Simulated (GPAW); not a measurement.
## Cost against accuracy in the optics of AgBr

Settings are changed, step by step, from a base run on AgBr. The cell comes from an older database entry, whose edges can differ from later determinations, mostly by under a per cent.

Calculated with GPAW 26.7.0; DFT, PBE, plane-wave PAW (GPAW data sets), scalar-relativistic, RPA, optical limit.

The database entry behind the starting cell differs from later determinations by our own check (about 0.6 % short of the room-temperature cell), so it need not match the best structure at ambient conditions.

## Step 1: The starting structure

Symmetry: Fm-3m, No. 225, cubic system. Conventional cell: a = 5.740 Å, b = 5.740 Å, c = 5.740 Å, α = 90.00°, β = 90.00°, γ = 90.00°. Ag has 6 Br at 2.87 Å nearest. Nearest to Br lie 6 Ag at 2.87 Å. Farther neighbours and most contacts between anions are not listed.

Coordinates:

```cif
data_structure
_symmetry_space_group_name_H-M 'P 1'
_symmetry_Int_Tables_number 1
_cell_length_a 4.0590
_cell_length_b 4.0590
_cell_length_c 4.0590
_cell_angle_alpha 60.000
_cell_angle_beta 60.000
_cell_angle_gamma 60.000
_cell_volume 47.29
loop_
_atom_site_label
_atom_site_type_symbol
_atom_site_fract_x
_atom_site_fract_y
_atom_site_fract_z
_atom_site_occupancy
Ag1 Ag 0.00000 0.00000 0.00000 1
Br2 Br 0.50000 0.50000 0.50000 1
```

## Step 2: Ground state

First the ground state: is it a metal or has it a gap?

This step: DFT, PBE, plane-wave PAW (GPAW data sets), scalar-relativistic, ground state (GPAW 26.7.0).

Contents of gs.py:

```python
from ase import Atoms
from ase.dft.bandgap import bandgap
from gpaw import GPAW, PW, FermiDirac

atoms = Atoms(['Ag', 'Br'],
              cell=[[0.000000000000, 2.870150000000, 2.870150000000],
                    [2.870150000000, 0.000000000000, 2.870150000000],
                    [2.870150000000, 2.870150000000, 0.000000000000]],
              scaled_positions=[[0.000000000000, 0.000000000000, 0.000000000000],
                                [0.500000000000, 0.500000000000, 0.500000000000]],
              pbc=[True, True, True])
atoms.calc = GPAW(mode=PW(500), xc='PBE', kpts={'size': (7, 7, 7), 'gamma': True},
                  occupations=FermiDirac(0.05), maxiter=150, txt='gs.txt')
print('energy (eV)', atoms.get_potential_energy())
print('Fermi level (eV)', atoms.calc.get_fermi_level())
print('valence electrons', atoms.calc.get_number_of_electrons())
print('gap (eV)', bandgap(atoms.calc, output=None)[0])
print('direct gap (eV)', bandgap(atoms.calc, direct=True, output=None)[0])
atoms.calc.write('gs.gpw')
```

The run is started by

```
OMP_NUM_THREADS=1 python gs.py
```

Numbers of over 12 decimals in the logs are rounded to 6 here.

The program printed:

```text
__  _  _
 | _ |_)|_||  |
 |__||  | ||/\| - 26.7.0

Versions:
  Python: 3.12.14
  ASE:    3.29.0
  Numpy:  2.5.5
  Scipy:  1.18.1
  Libxc:  7.0.0

Input parameters:
  mode=PW(ecut=500.0),
  kpts=MonkhorstPack(size=(7, 7, 7), gamma=True),
  maxiter=150,
  occupations=Occupations(name='fermi-dirac', width=0.05, fixmagmom=False),
  xc=XC(name='PBE')

Diagonalizing LCAO Hamiltonian
Converting LCAO to pw mode

[...]
|         14 |        14.096 |     0.000 |
|         15 |        14.096 |     0.000 |

Gap: 0.729 eV
Transition (v -> c):
  (s=0, k=19, n=11, [0.43, 0.43, 0.43]) -> (s=0, k=0, n=12, [0.00, 0.00, 0.00])
Direct/indirect transitions are different
Direct gap: 2.615 eV
Transition at: (s=0, k=0, n=11, [0.00, 0.00, 0.00])

--- standard output ---
energy (eV) -5.080713
Fermi level (eV) 4.552958
valence electrons 24.0
gap (eV) 0.729254
direct gap (eV) 2.615016
[key lines of the parts left out:]
Converged in 8 steps
Free energy:      -5.080723
dipole moment: (-17.528112, -17.528112, -17.528112)  # |e|*Ang
```

Wall time 6.3 s (1 thread of Arm Neoverse V2, shared host); peak memory 0.14 GiB.

Numbers from this step:

| Quantity | Value |
| --- | --- |
| energy | -5.081 eV |
| Fermi energy | 4.553 eV |
| gap on the k-mesh | 0.7293 eV |
| direct gap on the mesh | 2.615 eV |
| electrons | 24 |

There is a gap, 0.73 eV on this mesh (points off the mesh can give less), so no carriers' term is needed.

## Step 3: Bands for the response

The response needs many more empty bands than the density does.

This step: DFT, PBE, plane-wave PAW (GPAW data sets), scalar-relativistic, bands at fixed density (GPAW 26.7.0).

Contents of nscf.py:

```python
from ase.dft.bandgap import bandgap
from gpaw import GPAW, FermiDirac

calc = GPAW('gs.gpw').fixed_density(kpts={'size': (10, 10, 10), 'gamma': True}, nbands=43, convergence={'bands': 37},
                                    occupations=FermiDirac(0.001), txt='nscf.txt')
print('gap (eV)', bandgap(calc, output=None)[0])
print('direct gap (eV)', bandgap(calc, direct=True, output=None)[0])
print('top band over the Fermi level (eV)', min(calc.get_eigenvalues(kpt=k)[36] for k in range(len(calc.get_ibz_k_points()))) - calc.get_fermi_level())
calc.write('full.gpw', mode='all')
```

The run is started by

```
OMP_NUM_THREADS=1 python nscf.py
```

The program printed:

```text
Diagonalizing LCAO Hamiltonian
Converting LCAO to pw mode
convergence criteria:
- Maximum integral of absolute [eigenst]ate change: 4e-08 eV^2 / valence electron
maximum number of iterations: 150

SCF iterations
|iter     |      energy | eigst |  dens |
|iter:   1||             | +3.43 |       |
|iter:   2||             | +1.93 |       |
|iter:   3||             | +0.85 |       |
[...]
|iter:  12||             | -6.67 |       |
|iter:  13||             | -7.30 |       |
|iter:  14||             | -7.86c|       |
SCF steps: 14
  __  _  _
 | _ |_)|_||  |
 |__||  | ||/\| - 26.7.0

Versions:
  Python: 3.12.14
  ASE:    3.29.0
  Numpy:  2.5.5
  Scipy:  1.18.1
  Libxc:  7.0.0

Input parameters:
  mode=PW(ecut=500.0),
  convergence={'bands': 37},
  gpts=array([21, 21, 21]),
  kpts=MonkhorstPack(size=(10, 10, 10), gamma=True),
  maxiter=150,
  nbands=43,
  occupations=Occupations(name='fermi-dirac', width=0.001, fixmagmom=False),
  parallel={},
  xc=XC(name='PBE')

--- standard output ---
gap (eV) 0.655294
direct gap (eV) 2.615016
top band over the Fermi level (eV) 31.971251
```

Elapsed: 50 s, on 1 thread; peak memory 0.19 GiB.

This step gave:

| Item | Value |
| --- | --- |
| gap on the k-mesh | 0.6553 eV |

## Step 4: Dielectric function, RPA

Transitions between filled and empty bands, summed over the zone, give the optical response, so mesh, band count and broadening shape it.

The induced potential is part of this response.

This step: DFT, PBE, plane-wave PAW (GPAW data sets), scalar-relativistic, RPA, optical limit (GPAW 26.7.0).

Contents of df.py:

```python
from gpaw.response.df import DielectricFunction

df = DielectricFunction('full.gpw', frequencies={'type': 'nonlinear', 'domega0': 0.03, 'omega2': 8},
                        ecut=60,
                        eta=0.1,
                        nbands=37,
                        txt='df.txt')
for direction in ['x']:
    df.get_dielectric_function(xc='RPA', direction=direction, filename=f'df_{direction}.csv')
```

The run is started by

```
OMP_NUM_THREADS=1 python df.py
```

The program printed:

```text
Using integrator: PointIntegrator
NonLinearFrequencyDescriptor(from 0.000 to 92.916 eV, 534 points)
Nonperiodic BCs:  [False False False]
Using integrator: PointIntegrator
NonLinearFrequencyDescriptor(from 0.000 to 92.916 eV, 534 points)
Nonperiodic BCs:  [False False False]

Calculating chi0 body with:
    Ground state adapter containing:
    Number of spins: 1
    Number of kpoints: 1000
    Number of irreducible kpoints: 47
    Number of completely occupied states: 12
    Number of partially occupied states: 12

    Linear response parametrization:
    q_c: [0.0, 0.0, 0.0]
[...]
Calculating chi0 optical extensions with:
    Ground state adapter containing:
    Number of spins: 1
    Number of kpoints: 1000
    Number of irreducible kpoints: 47
    Number of completely occupied states: 12
    Number of partially occupied states: 12

    Linear response parametrization:
    Number of frequency points: 534
    Planewave cutoff: 60.0
    Number of bands: 37
    Number of planewaves: 59
    Broadening (eta): 0.1
Integrating chi0 head and wings.

Symmetries of q_c:
    Direct symmetries (Uq -> q): 48
    Indirect symmetries (TUq -> q): 0
In total 48 allowed symmetries.

47 groups of equivalent kpoints. 95.3% reduction.

Integral kind: spectral function wings
```

It took 8.7 s on 1 thread; peak memory 0.3 GiB.

Read-outs, printed or worked out from the files:

```
electronic dielectric constant ε∞, mean over x, y and z (by symmetry where fewer were run) : 5.751
main peak of Im epsilon, first axis                                                        : 4.398 eV
```

Values under the direct gap are tails of Lorentzian lines. The Im ε, E ∥ x by photon energy; read off at these points:

```tsv
photon energy (eV)	Im ε, E ∥ x
0.00	0
0.50	0.0200
1.00	0.0441
1.50	0.0802
2.00	0.153
2.50	0.574
3.00	2.34
3.50	4.34
4.00	8.74
4.38	12.1
4.50	10.3
4.79	10.4
5.00	6.72
5.50	4.56
6.00	3.61
6.33	4.82
6.50	3.32
7.00	2.95
7.50	4.13
7.91	4.39
8.00	3.94
8.50	3.32
9.00	2.81
9.50	2.92
10.00	2.69
10.50	2.96
11.00	2.14
11.50	2.14
12.00	1.97
12.50	1.70
13.00	1.30
13.50	0.937
14.00	0.857
14.50	0.870
15.00	0.861
15.50	0.839
16.00	0.803
16.50	0.720
17.00	0.592
17.50	0.636
18.00	0.753
18.50	0.557
19.00	0.688
19.50	0.737
20.00	0.822
20.50	0.678
21.00	0.721
21.50	0.510
```

## Step 5: ALDA kernel

ALDA on top of RPA lets exchange and correlation respond too.

This step: DFT, PBE, plane-wave PAW (GPAW data sets), scalar-relativistic, linear-response TDDFT with the ALDA kernel, optical limit (GPAW 26.7.0).

Edit df.py of step 4 so:

```diff
@@ -8,2 +8,2 @@
 for direction in ['x']:
-    df.get_dielectric_function(xc='RPA', direction=direction, filename=f'df_{direction}.csv')
+    df.get_dielectric_function(xc='ALDA', direction=direction, filename=f'df_{direction}.csv')
```

The run is started by

```
OMP_NUM_THREADS=1 python df.py
```

The program printed:

```text
Using integrator: PointIntegrator
NonLinearFrequencyDescriptor(from 0.000 to 92.916 eV, 534 points)
Nonperiodic BCs:  [False False False]
Using integrator: PointIntegrator
NonLinearFrequencyDescriptor(from 0.000 to 92.916 eV, 534 points)
Nonperiodic BCs:  [False False False]

Calculating chi0 body with:
    Ground state adapter containing:
    Number of spins: 1
    Number of kpoints: 1000
    Number of irreducible kpoints: 47
    Number of completely occupied states: 12
    Number of partially occupied states: 12

    Linear response parametrization:
    q_c: [0.0, 0.0, 0.0]
[...]
Calculating chi0 optical extensions with:
    Ground state adapter containing:
    Number of spins: 1
    Number of kpoints: 1000
    Number of irreducible kpoints: 47
    Number of completely occupied states: 12
    Number of partially occupied states: 12

    Linear response parametrization:
    Number of frequency points: 534
    Planewave cutoff: 60.0
    Number of bands: 37
    Number of planewaves: 59
    Broadening (eta): 0.1
Integrating chi0 head and wings.

Symmetries of q_c:
    Direct symmetries (Uq -> q): 48
    Indirect symmetries (TUq -> q): 0
In total 48 allowed symmetries.

47 groups of equivalent kpoints. 95.3% reduction.

Integral kind: spectral function wings
```

Wall time 10 s (1 thread); peak memory 0.66 GiB.

This step gave:

```
electronic dielectric constant ε∞, mean over x, y and z (by symmetry where fewer were run) : 5.895
main peak of Im epsilon, first axis                                                        : 4.393 eV
```

The runs together. The Im ε by photon energy; read off at these points:

```tsv
photon energy (eV)	base run	ALDA kernel
0.00	0	0
0.50	0.0200	0.0207
1.00	0.0441	0.0458
1.50	0.0802	0.0835
2.00	0.153	0.160
2.50	0.574	0.606
3.00	2.34	2.46
3.50	4.34	4.64
4.00	8.74	9.13
4.38	12.1	12.4
4.50	10.3	10.4
4.79	10.4	10.4
5.00	6.72	6.65
5.50	4.56	4.57
6.00	3.61	3.64
6.33	4.82	4.91
6.50	3.32	3.38
7.00	2.95	3.03
7.50	4.13	4.25
7.91	4.39	4.51
8.00	3.94	4.04
8.50	3.32	3.48
9.00	2.81	3.05
9.50	2.92	3.26
10.00	2.69	3.08
10.50	2.96	3.10
11.00	2.14	2.30
11.50	2.14	2.21
12.00	1.97	2.05
12.50	1.70	1.59
13.00	1.30	1.24
13.50	0.937	0.932
14.00	0.857	0.862
14.50	0.870	0.894
15.00	0.861	0.891
15.50	0.839	0.890
16.00	0.803	0.818
16.50	0.720	0.771
17.00	0.592	0.625
17.50	0.636	0.687
18.00	0.753	0.785
18.50	0.557	0.633
19.00	0.688	0.761
19.50	0.737	0.811
20.00	0.822	0.798
20.50	0.678	0.665
21.00	0.721	0.663
21.50	0.510	0.495
```

ε∞ goes from 5.75 to 5.89 and the main peak hardly moves (4.398 to 4.393 eV), at about the same cost with the bands' step included (this step alone took 10 s, against 8.7 s).

## Step 6: What came out

```yaml
electronic_dielectric_constant_eps_infinity_mean_over_x_y_and_z_by_symmetry_where_fewer_were_run_rpa: 5.75
main_peak_of_im_epsilon_first_axis: 4.40 eV
```

ε∞ moves in “ALDA kernel” (+3 %). On the mesh the gap is 0.66 eV and the least direct gap 2.62 eV, so on this mesh the band edges lie at different points. In the base spectrum excitons and phonon-assisted transitions are missing; PBE gaps are as a rule too small, which pulls the onset down and ε∞ up. The sum runs over mesh points, so small or evenly spaced maxima can still be ripples of the mesh. In this version of GPAW the matrix elements of the optical limit are incomplete, which can lower ε − 1 by up to a tenth where first-row anions or d states rule, and shift it by more in d metals.

[Machine, clock and banner lines and Python warnings are left out of the logs.]

[Logs are printed without paths, hosts, clocks, repeated set-up lines and the standing remarks that a program may print on its own settings, such as how far it seeks lower states.]

[Hosts, paths, dates, database ids (printed as entryN), source tags and the programs' standing remarks are cut or masked in the printed files.]
